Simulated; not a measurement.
Related calculations, starting from Al2O3 (Corundum).

```xyz
10
Lattice="2.3803 1.3742 4.3319 -2.3803 1.3742 4.3319 0.0000 -2.7485 4.3319" Properties=species:S:1:pos:R:3 pbc="T T T"
Al    0.0000    0.0000    4.5765
Al    0.0000    0.0000    1.9213
Al    0.0000    0.0000    8.4191
Al    0.0000    0.0000   11.0743
O    -0.9203    1.3742    7.5808
O    -0.7300   -1.4841    7.5808
O     1.6503    0.1099    7.5808
O     0.9203   -1.3742    5.4148
O     0.7300    1.4841    5.4148
O    -1.6503   -0.1099    5.4148
```

The cell and positions come from the Crystallography Open Database and are kept as given unless a step says otherwise.

Gaps on one mesh (4×4×4 mesh, 354 empty bands, screening to 150 eV, PAW set soft_1 files) as the start is changed. Program: an electronic-structure code.

| run | exact-exchange fraction | start gap (eV) | G0W0 gap (eV) |
| --- | --- | --- | --- |
| PBE | 0 | 6.219 | 8.898 |
| PBE with 20 % screened exact exchange | 0.2 | 7.704 | 9.546 |
| PBE with 50 % screened exact exchange | 0.5 | 10.026 | 10.397 |
| PBE with 75 % screened exact exchange | 0.75 | 12.027 | 11.014 |
| PBE with 90 % screened exact exchange | 0.9 | 13.251 | 11.351 |

Fit the last column against the exact-exchange fraction by a straight line and predict the withheld run, PBE with 35 % screened exact exchange (exact-exchange fraction = 0.35). How good is the prediction?

Least squares: the means are x = 0.47 and y = 10.241 eV; Σ(x − x̄)(y − ȳ) = 1.517 and Σ(x − x̄)² = 0.558, so the slope is 2.719.

G0W0: 8.963 +2.7194 x eV, with an r.m.s. residual of 0.055 eV. It predicts 9.915 eV; the run gave 9.988 eV, a miss of +0.073 eV, 3 % of the range of the series. The prediction is good.

The start's gap rises by 7.82 eV per unit and the G0W0 gap by 2.72 eV, 35 % of it: G0W0 removes part of the dependence on its start, not all.

Limits: not at the basis limit.

Measured cost of this study's runs, whether or not they are used above (G0W0, Al2O3, 10 atoms, k-mesh 4×4×4, cutoff 420 eV, 354 empty bands, screening cutoff 150 eV, contour deformation), all on 1 × NVIDIA H100 80GB HBM3 (shared by up to 3 runs) with 4 threads of AMD EPYC 7R13 (Zen 3), shared host:

| level | runs | wall time |
| --- | --- | --- |
| PBE | 1 | 16 s |
| screened hybrid | 5 | 42 to 64 s each |

[Paths, hosts, dates, memory and timing lines, banners, echoed tables and standing remarks are left out of the program output.]

[Logs are printed without paths, hosts, clocks, repeated set-up lines and the standing remarks that a program may print on its own settings, such as how far it seeks lower states.]

[Runs of the session that timed out or met a known fault of the program may be left out.]

[Cells called generated may have been cut or substituted from an entry of the Crystallography Open Database or the Materials Project.]

[Hosts, paths, dates, database ids (printed as entryN), source tags and the programs' standing remarks are cut or masked in the printed files.]
